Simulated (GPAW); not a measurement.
# How CdI2 absorbs and reflects light, part 2 of 2

Aim: the dielectric function of CdI2, and the optical constants that follow from it. The cell comes from an older database entry, whose edges can differ from later determinations, mostly by under a per cent.

GPAW 26.7.0; DFT, PBE, plane-wave PAW (GPAW data sets), scalar-relativistic, RPA, optical limit.

So far. Step 2 (Ground state): There is a gap, 2.40 eV on this mesh (points off the mesh can give less), so no carriers' term is needed.

## Step 4: Dielectric function, RPA (continued)

Table of Re ε by photon energy:

| photon energy (eV) | E ∥ x | E ∥ z |
| --- | --- | --- |
| 0.0 | 5.16 | 4.34 |
| 0.5 | 5.20 | 4.37 |
| 1.0 | 5.33 | 4.47 |
| 1.5 | 5.57 | 4.65 |
| 2.0 | 5.98 | 5.00 |
| 2.5 | 6.83 | 5.82 |
| 3.0 | 7.63 | 6.63 |
| 3.5 | 8.48 | 4.25 |
| 4.0 | 6.34 | 3.68 |
| 4.5 | 5.22 | 4.23 |
| 5.0 | 5.65 | 5.54 |
| 5.5 | 3.73 | 7.08 |
| 6.0 | -0.691 | 4.36 |
| 6.5 | 0.583 | 3.06 |
| 7.0 | -0.0571 | 1.79 |
| 7.5 | 0.364 | 1.26 |
| 8.0 | 0.247 | 0.911 |
| 8.5 | -1.01 | 1.43 |
| 9.0 | -0.584 | -0.255 |
| 9.5 | -0.254 | -0.460 |
| 10.0 | -0.551 | -0.970 |
| 10.5 | -0.444 | -1.06 |
| 11.0 | -0.316 | -0.578 |
| 11.5 | -0.352 | -0.720 |
| 12.0 | -0.0609 | -0.401 |
| 12.5 | -0.0250 | -0.118 |
| 13.0 | -0.0452 | -0.0750 |
| 13.5 | 0.0237 | 0.0961 |
| 14.0 | 0.160 | 0.0305 |
| 14.5 | 0.0275 | 0.137 |
| 15.0 | -0.0329 | 0.0558 |
| 15.5 | 0.226 | 0.0320 |
| 16.0 | 0.196 | 0.0854 |
| 16.5 | 0.328 | 0.252 |
| 17.0 | 0.345 | 0.281 |
| 17.5 | 0.313 | 0.348 |
| 18.0 | 0.395 | 0.380 |
| 18.5 | 0.467 | 0.418 |
| 19.0 | 0.451 | 0.475 |
| 19.5 | 0.423 | 0.429 |
| 20.0 | 0.507 | 0.492 |
| 20.5 | 0.467 | 0.529 |
| 21.0 | 0.510 | 0.527 |
| 21.5 | 0.565 | 0.548 |

The loss function −Im 1/ε at q → 0 has structure finer than the step of the table below, so its rows give means over 1 eV, whole bins alone (the curve runs from 0 to 21.9 eV). Peaks (eV: height): E ∥ x 15.2: 1.80, 16.1: 1.65, 17.4: 1.51; E ∥ z 13.4: 1.15, 15.5: 1.61, 16.1: 1.78.

Values under the direct gap are tails of Lorentzian lines. Loss function −Im 1/ε at q → 0 against energy loss; means over each step:

| energy loss (eV) | E ∥ x | E ∥ z |
| --- | --- | --- |
| 1 | 0.00126 | 0.00139 |
| 2 | 0.00339 | 0.00457 |
| 3 | 0.0229 | 0.0567 |
| 4 | 0.0720 | 0.108 |
| 5 | 0.111 | 0.0486 |
| 6 | 0.150 | 0.114 |
| 7 | 0.228 | 0.182 |
| 8 | 0.260 | 0.221 |
| 9 | 0.382 | 0.231 |
| 10 | 0.461 | 0.308 |
| 11 | 0.623 | 0.482 |
| 12 | 0.838 | 0.770 |
| 13 | 0.955 | 0.989 |
| 14 | 1.09 | 1.06 |
| 15 | 1.45 | 1.17 |
| 16 | 1.47 | 1.59 |
| 17 | 1.33 | 1.47 |
| 18 | 1.24 | 1.26 |
| 19 | 1.12 | 1.11 |
| 20 | 1.04 | 1.02 |
| 21 | 0.898 | 0.861 |

Refractive index n and extinction k against photon energy:

| photon energy (eV) | n, E ∥ x | k, E ∥ x | n, E ∥ z | k, E ∥ z |
| --- | --- | --- | --- | --- |
| 0 | 2.27 | 0 | 2.08 | 0 |
| 1 | 2.31 | 0.00762 | 2.11 | 0.00637 |
| 2 | 2.45 | 0.0230 | 2.24 | 0.0220 |
| 3 | 2.77 | 0.255 | 2.64 | 0.587 |
| 4 | 2.78 | 1.19 | 1.98 | 0.480 |
| 5 | 2.60 | 1.05 | 2.37 | 0.232 |
| 6 | 1.86 | 2.04 | 2.48 | 1.35 |
| 7 | 1.45 | 1.46 | 1.83 | 1.24 |
| 8 | 1.36 | 1.26 | 1.48 | 1.13 |
| 9 | 1.02 | 1.27 | 1.39 | 1.48 |
| 10 | 0.882 | 1.15 | 1.03 | 1.43 |
| 11 | 0.748 | 0.936 | 0.806 | 1.11 |
| 12 | 0.765 | 0.804 | 0.631 | 0.894 |
| 13 | 0.723 | 0.753 | 0.702 | 0.753 |
| 14 | 0.739 | 0.622 | 0.683 | 0.660 |
| 15 | 0.568 | 0.596 | 0.681 | 0.639 |
| 16 | 0.650 | 0.477 | 0.594 | 0.517 |
| 17 | 0.712 | 0.402 | 0.659 | 0.392 |
| 18 | 0.705 | 0.318 | 0.698 | 0.329 |
| 19 | 0.746 | 0.325 | 0.753 | 0.303 |
| 20 | 0.754 | 0.249 | 0.753 | 0.273 |
| 21 | 0.748 | 0.224 | 0.767 | 0.247 |

The reflectivity at normal incidence has structure finer than the step of the table below, so its rows give means over 0.5 eV, whole bins alone (the curve runs from 0 to 21.9 eV). Peaks (eV: height): E ∥ x 3.94: 29.8, 5.17: 31.1, 5.97: 39.9, 7.67: 30.6, 8.64: 34.7, 9.75: 28.8, 11.40: 26.7; E ∥ z 3.02: 22.4, 6.02: 29.2, 7.79: 26.6, 8.89: 31.6, 10.52: 35.3, 11.48: 32.5, 15.34: 19.0.

Reflectivity at normal incidence against photon energy; means over each step:

| photon energy (eV) | E ∥ x (%) | E ∥ z (%) |
| --- | --- | --- |
| 0.5 | 15.3 | 12.5 |
| 1.0 | 15.7 | 12.8 |
| 1.5 | 16.4 | 13.4 |
| 2.0 | 17.7 | 14.6 |
| 2.5 | 20.1 | 17.1 |
| 3.0 | 22.7 | 20.5 |
| 3.5 | 26.0 | 17.4 |
| 4.0 | 28.0 | 12.9 |
| 4.5 | 27.0 | 13.1 |
| 5.0 | 26.3 | 17.1 |
| 5.5 | 28.4 | 23.9 |
| 6.0 | 35.8 | 26.8 |
| 6.5 | 28.9 | 24.2 |
| 7.0 | 28.6 | 24.0 |
| 7.5 | 27.7 | 23.0 |
| 8.0 | 26.7 | 21.7 |
| 8.5 | 33.3 | 24.5 |
| 9.0 | 28.2 | 30.0 |
| 9.5 | 25.2 | 30.2 |
| 10.0 | 27.3 | 33.0 |
| 10.5 | 25.8 | 33.3 |
| 11.0 | 24.0 | 28.9 |
| 11.5 | 24.2 | 30.3 |
| 12.0 | 18.9 | 28.1 |
| 12.5 | 18.3 | 20.3 |
| 13.0 | 18.4 | 18.9 |
| 13.5 | 16.7 | 15.7 |
| 14.0 | 14.4 | 15.6 |
| 14.5 | 16.5 | 13.8 |
| 15.0 | 17.8 | 15.5 |
| 15.5 | 11.2 | 16.4 |
| 16.0 | 11.1 | 14.1 |
| 16.5 | 8.17 | 10.3 |
| 17.0 | 7.91 | 9.06 |
| 17.5 | 8.06 | 7.38 |
| 18.0 | 6.21 | 6.52 |
| 18.5 | 5.08 | 5.56 |
| 19.0 | 5.38 | 4.96 |
| 19.5 | 5.44 | 5.20 |
| 20.0 | 4.20 | 4.36 |
| 20.5 | 4.41 | 3.68 |
| 21.0 | 3.65 | 3.48 |
| 21.5 | 2.89 | 3.20 |

Optical constants at common wavelengths, from n + ik = √ε:

| wavelength (nm) | n x | k x | R (%) x | 1/α x | n z | k z | R (%) z | 1/α z |
| --- | --- | --- | --- | --- | --- | --- | --- | --- |
| 1550 | 2.29 | 0.006 | 15.4 | 21 µm | 2.10 | 0.005 | 12.6 | 25 µm |
| 633 | 2.44 | 0.022 | 17.5 | 2.3 µm | 2.23 | 0.021 | 14.5 | 2.4 µm |
| 405 | 2.79 | 0.271 | 22.7 | 119 nm | 2.52 | 0.714 | 21.9 | 45 nm |
| 365 | 2.92 | 0.457 | 25.0 | 64 nm | 2.32 | 0.661 | 19.0 | 44 nm |
| 308 | 2.73 | 1.197 | 28.8 | 20 nm | 1.98 | 0.469 | 12.9 | 52 nm |
| 248 | 2.60 | 1.052 | 26.0 | 19 nm | 2.36 | 0.232 | 16.8 | 85 nm |
| 193 | 1.69 | 1.468 | 28.0 | 10 nm | 2.10 | 1.148 | 23.2 | 13 nm |

Below the direct gap, k and the depth come from the tails of the Lorentzian lines, not from transitions.

Rows near the edge hang on the gap, which this functional as a rule makes too small, and phonon-assisted absorption is left out.

At 1064 nm the birefringence n(z) − n(x) is -0.197: the crystal is uniaxial negative at this level.

## Step 5: What came out

* electronic dielectric constant ε∞, mean over x, y and z (by symmetry where fewer were run) (RPA): 4.89
* main peak of Im epsilon, first axis: 5.88 eV
* centre of weight of the strongest loss peak in the window, first axis: 16.6 eV

At this level (PBE, RPA) CdI2 has a mean ε∞ = 4.89 and n = 2.29 at 1550 nm (E ∥ x), and Im ε peaks at 5.9 eV (E ∥ x). On the mesh the gap is 2.36 eV and the least direct gap 2.64 eV, so on this mesh the band edges lie at different points. Local fields change the static value along x from 5.96 to 5.16 (-13 %). Distinct maxima of Im ε, read by a parabola through the highest points, lie at 3.98 eV (6.7), 4.59 eV (6.7), 5.17 eV (7.6) and 5.88 eV (9.1) for E ∥ x. The static values by axis are 5.16 (x), 4.34 (z). At 1064 nm the birefringence n(z) − n(x) is -0.197: the crystal is uniaxial negative at this level. Excitons and phonon-assisted transitions are missing; PBE gaps are as a rule too small, which pulls the onset down and ε∞ up. Spin-orbit coupling is left out although heavy atoms are present. The sum runs over mesh points, so small or evenly spaced maxima can still be ripples of the mesh. In this version of GPAW the matrix elements of the optical limit are incomplete, which can lower ε − 1 by up to a tenth where first-row anions or d states rule, and shift it by more in d metals.

What the underlying runs cost (GPAW, PBE, CdI2, 3 atoms, cutoff 500 eV), all on 1 thread of Arm Neoverse V2, shared host:

| run | k-mesh | local-field cutoff | wall time |
| --- | --- | --- | --- |
| SCF | 6×6×4 | – | 14 s |
| states at fixed density | 9×9×5 | – | 4.3 min |
| dielectric function | 9×9×5 | 60 eV | 29 s |

Each time is that of one step. Some steps read the files of earlier runs, which need not all be listed here.

[Hosts, paths, dates, database ids (printed as entryN), source tags and the programs' standing remarks are cut or masked in the printed files.]
